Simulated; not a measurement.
# 4,4'-bipyridine, between Au (111) faces with pyramids

Where do the molecule's levels lie against the Fermi level, and what passes?

The experiment to be reproduced. Break junctions of 4,4'-bipyridine on gold show two conductance states, at 1.6 × 10⁻⁴ and 6 × 10⁻⁴ G0 (Quek et al., Nat. Nanotechnol. (2009), arXiv:0901.1139).

Method: DFT PBE, plane waves, PAW; relaxation of a junction, electrodes held but for their tips, in the first sound run; inputs show where later runs differ.

### Step 1. Starting point

The cell holds 82 atoms: 62 Au, 2 N, 10 C and 8 H. Its edges and angles: a = 8.825 Å, b = 8.825 Å, c = 32.818 Å, α = 90.0°, β = 90.0°, γ = 60.0°. Electrodes: Au (111) 3x3 face with a four-atom pyramid; the apex atoms were set 11.538 Å apart; the free molecule is c1cc(-c2ccncc2)ccn1. Regions: lower lead, 31 atoms (31 Au); bridge, 20 atoms (2 N, 10 C and 8 H); upper lead, 31 atoms (31 Au). The structure is stacked along c, and the current runs across the ab planes.

### Step 2. Relaxing the junction

The bridge and the electrodes' tips relax, while 54 atoms stay at the lead's spacing, so that the ends still repeat as a lead.

File input.yaml:

```yaml
crystal:
  lattice:
    - [8.8246926292, 0.0, 0.0]
    - [4.4123463146, 7.6424079975, 0.0]
    - [0.0, 0.0, 32.8176030935]
  atoms:
    - { symbol: Au, position: [0.722222222, 0.722222222, 0.0] }
    - { symbol: Au, position: [0.722222222, 0.055555556, 0.0] }
    - { symbol: Au, position: [0.722222222, 0.388888889, 0.0] }
    - { symbol: Au, position: [0.055555556, 0.722222222, 0.0] }
    - { symbol: Au, position: [0.055555556, 0.055555556, 0.0] }
    - { symbol: Au, position: [0.055555556, 0.388888889, 0.0] }
    - { symbol: Au, position: [0.388888889, 0.722222222, 0.0] }
    - { symbol: Au, position: [0.388888889, 0.055555556, 0.0] }
    - { symbol: Au, position: [0.388888889, 0.388888889, 0.0] }
    - { symbol: Au, position: [0.833333333, 0.833333333, 0.073185635] }
    - { symbol: Au, position: [0.833333333, 0.166666667, 0.073185635] }
    - { symbol: Au, position: [0.833333333, 0.5, 0.073185635] }
    - { symbol: Au, position: [0.166666667, 0.833333333, 0.073185635] }
    - { symbol: Au, position: [0.166666667, 0.166666667, 0.073185635] }
    - { symbol: Au, position: [0.166666667, 0.5, 0.073185635] }
    - { symbol: Au, position: [0.5, 0.833333333, 0.073185635] }
    - { symbol: Au, position: [0.5, 0.166666667, 0.073185635] }
    - { symbol: Au, position: [0.5, 0.5, 0.073185635] }
    - { symbol: Au, position: [0.944444444, 0.944444444, 0.14637127] }
    - { symbol: Au, position: [0.944444444, 0.277777778, 0.14637127] }
    - { symbol: Au, position: [0.944444444, 0.611111111, 0.14637127] }
    - { symbol: Au, position: [0.277777778, 0.944444444, 0.14637127] }
    - { symbol: Au, position: [0.277777778, 0.277777778, 0.14637127] }
    - { symbol: Au, position: [0.277777778, 0.611111111, 0.14637127] }
    - { symbol: Au, position: [0.611111111, 0.944444444, 0.14637127] }
    - { symbol: Au, position: [0.611111111, 0.277777778, 0.14637127] }
    - { symbol: Au, position: [0.611111111, 0.611111111, 0.14637127] }
    - { symbol: Au, position: [0.388888889, 0.388888889, 0.219556905] }
    - { symbol: Au, position: [0.722222222, 0.388888889, 0.219556905] }
    - { symbol: Au, position: [0.388888889, 0.722222222, 0.219556905] }
    - { symbol: Au, position: [0.5, 0.5, 0.287619545] }
    - { symbol: "N", position: [0.500000661, 0.499997952, 0.355110763] }
    - { symbol: C, position: [0.350070824, 0.56862764, 0.376711769] }
    - { symbol: C, position: [0.343456455, 0.571436543, 0.418929633] }
    - { symbol: C, position: [0.500001497, 0.499995894, 0.441003037] }
    - { symbol: C, position: [0.656546092, 0.428555989, 0.418929472] }
    - { symbol: C, position: [0.649930785, 0.431367015, 0.376711614] }
    - { symbol: C, position: [0.500001848, 0.499995996, 0.48581133] }
    - { symbol: C, position: [0.585106346, 0.571436611, 0.507884703] }
    - { symbol: C, position: [0.581300989, 0.568627721, 0.550102567] }
    - { symbol: "N", position: [0.500001045, 0.499997989, 0.571703602] }
    - { symbol: C, position: [0.418701791, 0.431366989, 0.550102785] }
    - { symbol: C, position: [0.414897217, 0.428556084, 0.507884927] }
    - { symbol: H, position: [0.231054721, 0.62353869, 0.358655431] }
    - { symbol: H, position: [0.21757933, 0.630255364, 0.434198367] }
    - { symbol: H, position: [0.782423514, 0.36973672, 0.434198033] }
    - { symbol: H, position: [0.768946576, 0.376457217, 0.358655125] }
    - { symbol: H, position: [0.652164829, 0.630255221, 0.492615992] }
    - { symbol: H, position: [0.645406145, 0.623538714, 0.568158886] }
    - { symbol: H, position: [0.354596138, 0.376457025, 0.568159329] }
    - { symbol: H, position: [0.347839007, 0.369736769, 0.4926164] }
    - { symbol: Au, position: [0.5, 0.5, 0.63919482] }
    - { symbol: Au, position: [0.611111111, 0.611111111, 0.70725746] }
    - { symbol: Au, position: [0.277777778, 0.611111111, 0.70725746] }
    - { symbol: Au, position: [0.611111111, 0.277777778, 0.70725746] }
    - { symbol: Au, position: [0.388888889, 0.388888889, 0.780443095] }
    - { symbol: Au, position: [0.388888889, 0.722222222, 0.780443095] }
    - { symbol: Au, position: [0.388888889, 0.055555556, 0.780443095] }
    - { symbol: Au, position: [0.722222222, 0.388888889, 0.780443095] }
    - { symbol: Au, position: [0.722222222, 0.722222222, 0.780443095] }
    - { symbol: Au, position: [0.722222222, 0.055555556, 0.780443095] }
    - { symbol: Au, position: [0.055555556, 0.388888889, 0.780443095] }
    - { symbol: Au, position: [0.055555556, 0.722222222, 0.780443095] }
    - { symbol: Au, position: [0.055555556, 0.055555556, 0.780443095] }
    - { symbol: Au, position: [0.5, 0.5, 0.85362873] }
    - { symbol: Au, position: [0.5, 0.833333333, 0.85362873] }
    - { symbol: Au, position: [0.5, 0.166666667, 0.85362873] }
    - { symbol: Au, position: [0.833333333, 0.5, 0.85362873] }
    - { symbol: Au, position: [0.833333333, 0.833333333, 0.85362873] }
    - { symbol: Au, position: [0.833333333, 0.166666667, 0.85362873] }
    - { symbol: Au, position: [0.166666667, 0.5, 0.85362873] }
    - { symbol: Au, position: [0.166666667, 0.833333333, 0.85362873] }
    - { symbol: Au, position: [0.166666667, 0.166666667, 0.85362873] }
    - { symbol: Au, position: [0.611111111, 0.611111111, 0.926814365] }
    - { symbol: Au, position: [0.611111111, 0.944444444, 0.926814365] }
    - { symbol: Au, position: [0.611111111, 0.277777778, 0.926814365] }
    - { symbol: Au, position: [0.944444444, 0.611111111, 0.926814365] }
    - { symbol: Au, position: [0.944444444, 0.944444444, 0.926814365] }
    - { symbol: Au, position: [0.944444444, 0.277777778, 0.926814365] }
    - { symbol: Au, position: [0.277777778, 0.611111111, 0.926814365] }
    - { symbol: Au, position: [0.277777778, 0.944444444, 0.926814365] }
    - { symbol: Au, position: [0.277777778, 0.277777778, 0.926814365] }
kpoints:
  mp_grid: { grid: [2, 2, 1] }
scf:
  occupations: { method: fermi_dirac, width: 0.1 }
hamiltonian:
  xc: pbe
relax:
  constraints:
    - { sites: [0, 1, 2, 3, 4, 5, 6, 7, 8, 9, 10, 11, 12, 13, 14, 15, 16, 17, 18, 19, 20, 21, 22, 23, 24, 25, 26, 55, 56, 57, 58, 59, 60, 61, 62, 63, 64, 65, 66, 67, 68, 69, 70, 71, 72, 73, 74, 75, 76, 77, 78, 79, 80, 81] }
  f_tol: 0.05
  max_steps: 35
```

Run with:

```sh
> dft run input.yaml --threads 16 --pin off --max-ram 32768MiB --backend cpu --events-out ev --progress --plain --runs-dir out
```

Numbers of over 12 decimals in the logs are rounded to 6 here.

The program printed:

```text
Warning: the atoms were moved onto the symmetric positions of the space group found under crystal.symmetry.tolerance 1.0e-5 (fractional; no operation is sought that the atoms, as they stand in a round, miss by more than twice it, and no atom is moved by as much as it), and the run uses the moved positions. Before a round's move an operation carried an atom to 5.16e-5 Å from where it should land, the largest such dist [...]
Engine: dft, aarch64-unknown-linux-gnu
Pseudopotentials: kind: paw
Pseudopotential: Au, paw, valence charge 19, recommended cutoff 420 eV (normal), Au.paw
Pseudopotential: N, paw, valence charge 5, recommended cutoff 420 eV (normal), N.paw
Pseudopotential: C, paw, valence charge 4, recommended cutoff 420 eV (normal), C.paw
Pseudopotential: H, paw, valence charge 1, recommended cutoff 420 eV (normal), H.paw
Functional definition: PBE
  parameter kappa = 0.804
  parameter beta = 0.066725
  exchange = pbe_x(kappa = kappa, mu = beta*pi^2/3)
  correlation = pbe_c(beta = beta)
Crystal: 82 atoms, lattice volume = 2213.282 Å³
Basis set: ecut = 420 eV, 43267 PW (Γ), exchange–correlation on 120×120×450 points (8 copies of the dense FFT grid, shifted against one another)
Bands: 742, of which v1, the nominal top of the filled ones, is band 618 counted from 1 (617 counted from 0)
Symmetry: 2 space group operations
Space group: C2 (ITA 5), of the structure as read, at distance tolerance 1.3e-4 Å
k-points: 3 of 4
Non-local potential: Au, projectors of the file, l = 0: 3, l = 1: 2, l = 2: 2, l = 3: 1
Non-local potential: N, projectors of the file, l = 0: 2, l = 1: 2, l = 2: 1
Non-local potential: C, projectors of the file, l = 0: 2, l = 1: 2, l = 2: 1
Non-local potential: H, projectors of the file, l = 0: 2, l = 1: 1
PAW form: soft (Blöchl's): semilocal exchange-correlation on the pseudo side does not see the compensation charge
PAW one-centre angular grid: Au, 590 points (default); XC on 64 Gauss nodes
PAW one-centre angular grid: N, 110 points (default); XC on 64 Gauss nodes
PAW one-centre angular grid: C, 110 points (default); XC on 64 Gauss nodes
PAW one-centre angular grid: H, 110 points (default); XC on 64 Gauss nodes
Initial density: superposition of atomic densities (neutral atoms: chi_scale 0, normalization atom), corrected by the library's trained network
Initial wavefunctions: pseudopotential atomic-orbital guess
Functional: x = pbe(κ = 0.804, μ = 0.219515), c = pbe(β = 0.066725)
SCF iter   1: F=—  HF=-818651.262584 eV  |F-HF|=—  |Δ(HF+E_count)|=         —  Δρ=3.77e-3  dr2=4.40e0  ethr=1.77e-3  ⟨swp⟩=6.0  Hψ=8017  notcnv=0  defer=200
preconditioner: auto → LDOS  [metal: Δε(μ)=0.037 eV  Ē_g=8.834 eV  σ=0.100 eV  W_gap=0.09  n_scr=588 (ndim 8)  ℏωp=21.5 eV  f_vac=0.398  D(μ)=35.48/eV (n_scr^D=190)  β→1.0]
SCF iter   2: F=—  HF=-818653.174305 eV  |F-HF|=—  |Δ(HF+E_count)|=    1.91e0  Δρ=1.35e-2  dr2=8.41e1  ethr=3.56e-4  ⟨swp⟩=2.0  Hψ=3773  notcnv=0  defer=262  recentre
SCF iter   3: F=—  HF=-818651.092294 eV  |F-HF|=—  |Δ(HF+E_count)|=    2.08e0  Δρ=2.54e-3  dr2=2.01e0  ethr=3.56e-4  ⟨swp⟩=2.3  Hψ=3799  notcnv=0  defer=240
SCF iter   4: F=—  HF=-818650.849858 eV  |F-HF|=—  |Δ(HF+E_count)|=   2.42e-1  Δρ=1.69e-3  dr2=7.28e-1  ethr=1.63e-4  ⟨swp⟩=2.0  Hψ=2589  notcnv=0  defer=243
SCF iter   5: F=—  HF=-818650.767797 eV  |F-HF|=—  |Δ(HF+E_count)|=   8.21e-2  Δρ=9.14e-4  dr2=3.91e-1  ethr=5.89e-5  ⟨swp⟩=2.0  Hψ=3137  notcnv=0  defer=243
SCF iter   6: F=—  HF=-818650.743898 eV  |F-HF|=—  |Δ(HF+E_count)|=   2.39e-2  Δρ=4.70e-4  dr2=1.09e-1  ethr=3.16e-5  ⟨swp⟩=1.3  Hψ=2563  notcnv=0  defer=245
SCF iter   7: F=—  HF=-818650.738690 eV  |F-HF|=—  |Δ(HF+E_count)|=   5.21e-3  Δρ=3.34e-4  dr2=1.94e-2  ethr=8.85e-6  ⟨swp⟩=1.3  Hψ=1970  notcnv=0  defer=245
SCF iter   8: F=—  HF=-818650.738600 eV  |F-HF|=—  |Δ(HF+E_count)|=   9.03e-5  Δρ=7.86e-5  dr2=1.67e-4  ethr=1.57e-6  ⟨swp⟩=2.0  Hψ=2390  notcnv=0  defer=246
SCF iter   9: F=-818650.738598 eV  HF=-818650.738626 eV  |F-HF|=2.83e-5  |Δ(HF+E_count)|=   2.65e-5  Δρ=2.36e-5  dr2=4.74e-5  ethr=5.06e-9  ⟨swp⟩=2.0  Hψ=7103  notcnv=0
SCF 1 converged in 9 iterations: F = -818650.738598 eV  dr2 = 4.74e-5
  greatest PAW one-centre occupation: 1.000 electrons in one spin orbital (limit 2), on the Au atom at site 59 (counted from 0), in its partial waves of l = 0
relax step   1: F+E_penalty+E_count = -818650.73859822 eV  Δ(F+E_penalty+E_count) = +0.000e0 eV  max|allowed force component| = 5.889e-1 eV/Å  Δτ_max = 0.0000 Å  (9 SCF iters, dr2 threshold 6.25e-5 eV, accepted)
Initial density: handed on by an earlier stage of this run
Initial wavefunctions: those handed on with the density
iter 1 solved again at ethr=6.81e-5 eV; its pass at ethr=3.10e-3 eV (dr2=8.42e-1 eV) is discarded
SCF iter   1: F=—  HF=-818651.196287 eV  |F-HF|=—  |Δ(HF+E_count)|=         —  Δρ=5.13e-3  dr2=7.64e-1  ethr=6.81e-5  ⟨swp⟩=2.0  Hψ=7698  notcnv=0  defer=228
preconditioner: auto → LDOS  [metal: Δε(μ)=0.001 eV  Ē_g=8.742 eV  σ=0.100 eV  W_gap=0.00  n_scr=588 (ndim 8)  ℏωp=21.5 eV  f_vac=0.402  D(μ)=33.80/eV (n_scr^D=178)  β→1.0]
SCF iter   2: F=—  HF=-818651.143347 eV  |F-HF|=—  |Δ(HF+E_count)|=   5.29e-2  Δρ=2.84e-3  dr2=2.86e-1  ethr=6.18e-5  ⟨swp⟩=2.0  Hψ=3768  notcnv=0  defer=228
SCF iter   3: F=—  HF=-818651.083002 eV  |F-HF|=—  |Δ(HF+E_count)|=   6.03e-2  Δρ=9.63e-4  dr2=5.08e-2  ethr=2.31e-5  ⟨swp⟩=2.0  Hψ=3966  notcnv=0  defer=228
SCF iter   4: F=—  HF=-818651.073398 eV  |F-HF|=—  |Δ(HF+E_count)|=   9.60e-3  Δρ=2.78e-4  dr2=3.19e-3  ethr=4.11e-6  ⟨swp⟩=2.3  Hψ=3163  notcnv=0  defer=228
SCF iter   5: F=—  HF=-818651.073798 eV  |F-HF|=—  |Δ(HF+E_count)|=   4.00e-4  Δρ=5.94e-5  dr2=3.55e-4  ethr=2.58e-7  ⟨swp⟩=2.0  Hψ=4036  notcnv=0  defer=245
SCF iter   6: F=—  HF=-818651.073788 eV  |F-HF|=—  |Δ(HF+E_count)|=   9.65e-6  Δρ=2.78e-5  dr2=3.23e-5  ethr=2.87e-8  ⟨swp⟩=2.0  Hψ=3028  notcnv=0  defer=245
SCF iter   7: F=-818651.073784 eV  HF=-818651.073788 eV  |F-HF|=4.00e-6  |Δ(HF+E_count)|=   5.11e-7  Δρ=9.78e-6  dr2=4.45e-6  ethr=1.75e-9  ⟨swp⟩=4.0  Hψ=6237  notcnv=0
SCF 2 converged in 7 iterations: F = -818651.073784 eV  dr2 = 4.45e-6
relax step   2: F+E_penalty+E_count = -818651.07378366 eV  Δ(F+E_penalty+E_count) = -3.352e-1 eV  max|allowed force component| = 4.051e-1 eV/Å  Δτ_max = 0.1950 Å  (7 SCF iters, dr2 threshold 2.17e-5 eV, accepted)
SCF iter   1: F=—  HF=-818651.259536 eV  |F-HF|=—  |Δ(HF+E_count)|=         —  Δρ=4.46e-3  dr2=3.52e-1  ethr=1.83e-4  ⟨swp⟩=5.0  Hψ=6007  notcnv=0  defer=250
[...]
atom   1  Au     0.01307008     0.00823574     0.02761806
  atom   2  Au     0.00052901    -0.01549933     0.02867618
  atom   3  Au     0.02424190    -0.01460203     0.04288688
  atom   4  Au    -0.01306238     0.00800075     0.02779042
  atom   5  Au     0.01096866     0.00607310     0.02009449
  atom   6  Au     0.00061485    -0.01274490     0.01930529
  atom   7  Au     0.00006254     0.02928878     0.04274966
  atom   8  Au    -0.01145452     0.00622679     0.02085436
  atom   9  Au    -0.02491068    -0.01394411     0.04286566
  atom  10  Au    -0.00023329     0.00044040    -0.13748482
  atom  11  Au    -0.04039920     0.02910342    -0.18114612
  atom  12  Au    -0.04552014     0.02014810    -0.18179732
  atom  13  Au     0.00441285    -0.04974942    -0.17992005
  atom  14  Au    -0.00054749     0.00153241     0.09379936
  atom  15  Au     0.04502748     0.02012537    -0.18089202
  atom  16  Au    -0.00418711    -0.04988586    -0.17962102
  atom  17  Au     0.04073603     0.02903676    -0.18089043
  atom  18  Au     0.00017706    -0.00055834    -0.23325639
  atom  19  Au    -0.05457746    -0.03318620     0.02590582
  atom  20  Au     0.09800488    -0.05688467     0.41777995
  atom  21  Au     0.00061885     0.06383853     0.02597453
  atom  22  Au     0.00034420     0.11507121     0.41414241
  atom  23  Au    -0.09892840    -0.05641544     0.41527873
  atom  24  Au    -0.52285813     0.30446726    -0.15060109
  atom  25  Au     0.05470518    -0.03304503     0.02594257
  atom  26  Au    -0.00080645    -0.60938712    -0.15978497
  atom  27  Au     0.52375642     0.30658414    -0.15427934
  atom  28  Au     0.00003793     0.00003379     0.00054499
  atom  29  Au    -0.00013128     0.00015886     0.00091626
  atom  30  Au     0.00007606     0.00034722     0.00040899
  atom  31  Au     0.00009354    -0.00016884    -0.00197395
  atom  32  N     -0.00159297     0.00058527    -0.00614786
  atom  33  C     -0.02844324     0.00399510     0.01500072
  atom  34  C      0.01098283    -0.00274168    -0.00354334
  atom  35  C     -0.00009947     0.00001243    -0.03034037
  atom  36  C     -0.01042855     0.00237554    -0.00280185
  atom  37  C      0.03040383    -0.00411134     0.01394602
  atom  38  C     -0.00009947    -0.00001243     0.03034037
  atom  39  C     -0.01042855    -0.00237554     0.00280185
  atom  40  C      0.03040383     0.00411134    -0.01394602
[...]
atom  71  Au     0.04502748    -0.02012537     0.18089202
  atom  72  Au     0.04073603    -0.02903676     0.18089043
  atom  73  Au    -0.00023329    -0.00044040     0.13748482
  atom  74  Au     0.02424190     0.01460203    -0.04288688
  atom  75  Au     0.01096866    -0.00607310    -0.02009449
  atom  76  Au     0.00006254    -0.02928878    -0.04274966
  atom  77  Au     0.00061485     0.01274490    -0.01930529
  atom  78  Au    -0.01145452    -0.00622679    -0.02085436
  atom  79  Au     0.01307008    -0.00823574    -0.02761806
  atom  80  Au    -0.02491068     0.01394411    -0.04286566
  atom  81  Au     0.00052901     0.01549933    -0.02867618
  atom  82  Au    -0.01306238    -0.00800075    -0.02779042
  max |Σ_I F_I| component: 4.61e-5 eV/Å
--- Relaxed structure (9 steps of the walk, 9 accepted, 0 SCFs on fresh bases) ---
  F+E_penalty+E_count = -818651.28407172 eV   max|allowed force component| = 3.040e-2 eV/Å
  atoms:
    - { symbol: Au, position: [0.722222, 0.722222, 1.4024390053740002e-9] }
    - { symbol: Au, position: [0.722222, 0.055556, 1.4024390053740002e-9] }
    - { symbol: Au, position: [0.722222, 0.388888889, 1.4024390053740002e-9] }
    - { symbol: Au, position: [0.055556, 0.722222, 1.4024390053740002e-9] }
    - { symbol: Au, position: [0.055556, 0.055556, 1.4024390053740002e-9] }
    - { symbol: Au, position: [0.055556, 0.388888889, 1.4024390053740002e-9] }
    - { symbol: Au, position: [0.388889, 0.722222, 1.4024390053740002e-9] }
    - { symbol: Au, position: [0.388889, 0.055556, 1.4024390053740002e-9] }
    - { symbol: Au, position: [0.388889, 0.388888889, 1.4024390053740002e-9] }
    - { symbol: Au, position: [0.833333, 0.833333, 0.073186] }
    - { symbol: Au, position: [0.833333, 0.166667, 0.073186] }
    - { symbol: Au, position: [0.833333, 0.5, 0.073186] }
    - { symbol: Au, position: [0.166666667, 0.833333, 0.073186] }
    - { symbol: Au, position: [0.1666666665, 0.166667, 0.073186] }
    - { symbol: Au, position: [0.166667, 0.5, 0.073186] }
    - { symbol: Au, position: [0.500000, 0.833333, 0.073186] }
    - { symbol: Au, position: [0.500000, 0.166667, 0.073186] }
    - { symbol: Au, position: [0.5, 0.5, 0.073186] }
    - { symbol: Au, position: [0.9444444445, 0.944444, 0.146371] }
    - { symbol: Au, position: [0.944444, 0.277778, 0.146371] }
    - { symbol: Au, position: [0.9444444445, 0.611111, 0.146371] }
    - { symbol: Au, position: [0.277778, 0.944444, 0.146371] }
    - { symbol: Au, position: [0.277778, 0.277778, 0.146371] }
    - { symbol: Au, position: [0.277777778, 0.611111, 0.146371] }
    - { symbol: Au, position: [0.611111, 0.944444, 0.146371] }
    - { symbol: Au, position: [0.611111111, 0.277778, 0.146371] }
    - { symbol: Au, position: [0.611111111, 0.611111, 0.146371] }
    - { symbol: Au, position: [0.390863, 0.390602, 0.215077] }
    - { symbol: Au, position: [0.718314, 0.390771, 0.215065] }
    - { symbol: Au, position: [0.390643, 0.718836, 0.215122] }
    - { symbol: Au, position: [0.498027, 0.502259, 0.283221] }
    - { symbol: N, position: [0.499181, 0.500257, 0.353205] }
    - { symbol: C, position: [0.357790, 0.526896, 0.375181] }
    - { symbol: C, position: [0.353031, 0.527264, 0.417505] }
    - { symbol: C, position: [0.499384, 0.500066, 0.440952] }
    - { symbol: C, position: [0.645623, 0.472985, 0.417474] }
    - { symbol: C, position: [0.640660, 0.473543, 0.375149] }
    - { symbol: C, position: [0.499450, 0.499934, 0.485862] }
    - { symbol: C, position: [0.618607, 0.527015, 0.509340] }
    - { symbol: C, position: [0.614203, 0.526457, 0.551666] }
    - { symbol: N, position: [0.499438, 0.499743, 0.573609] }
    - { symbol: C, position: [0.384687, 0.473104, 0.551633] }
    - { symbol: C, position: [0.380295, 0.472736, 0.509310] }
    - { symbol: H, position: [0.243528, 0.549687, 0.357561] }
    - { symbol: H, position: [0.231659, 0.553062, 0.432183] }
    - { symbol: H, position: [0.767087, 0.447055, 0.432127] }
    - { symbol: H, position: [0.754847, 0.450755, 0.357494] }
    - { symbol: H, position: [0.714142, 0.552945, 0.494687] }
    - { symbol: H, position: [0.705602, 0.549245, 0.569320] }
    - { symbol: H, position: [0.293215, 0.450313, 0.569254] }
    - { symbol: H, position: [0.284721, 0.446938, 0.494632] }
    - { symbol: Au, position: [0.500286, 0.497741, 0.643593] }
    - { symbol: Au, position: [0.609084, 0.609229, 0.711750] }
    - { symbol: Au, position: [0.281464, 0.609398, 0.711737] }
    - { symbol: Au, position: [0.609479, 0.281164, 0.711693] }
    - { symbol: Au, position: [0.388889, 0.388888889, 0.780443] }
    - { symbol: Au, position: [0.388889, 0.722222, 0.780443] }
    - { symbol: Au, position: [0.388889, 0.055556, 0.780443] }
    - { symbol: Au, position: [0.722222, 0.388888889, 0.780443] }
    - { symbol: Au, position: [0.722222, 0.722222, 0.780443] }
[...]
- { symbol: Au, position: [0.166667, 0.5, 0.853629] }
    - { symbol: Au, position: [0.166666667, 0.833333, 0.853629] }
    - { symbol: Au, position: [0.1666666665, 0.166667, 0.853629] }
    - { symbol: Au, position: [0.611111111, 0.611111, 0.926814] }
    - { symbol: Au, position: [0.611111, 0.944444, 0.926814] }
    - { symbol: Au, position: [0.611111111, 0.277778, 0.926814] }
    - { symbol: Au, position: [0.9444444445, 0.611111, 0.926814] }
    - { symbol: Au, position: [0.9444444445, 0.944444, 0.926814] }
    - { symbol: Au, position: [0.944444, 0.277778, 0.926814] }
    - { symbol: Au, position: [0.277777778, 0.611111, 0.926814] }
    - { symbol: Au, position: [0.277778, 0.944444, 0.926814] }
    - { symbol: Au, position: [0.277778, 0.277778, 0.926814] }
[key lines of the parts left out:]
SCF converged after 7 iterations
Free energy (F): -818651.284072 eV
Fermi energy:    8.305867 eV
```

Wall time 9.3 min (16 threads of Arm Neoverse N1, shared host); peak memory 16 GiB; 2.3 h of CPU time.

[end of part 1 of 3]

[Logs are printed without paths, hosts, clocks, repeated set-up lines and the standing remarks that a program may print on its own settings, such as how far it seeks lower states.]

[Hosts, paths, dates, database ids (printed as entryN), source tags and the programs' standing remarks are cut or masked in the printed files.]
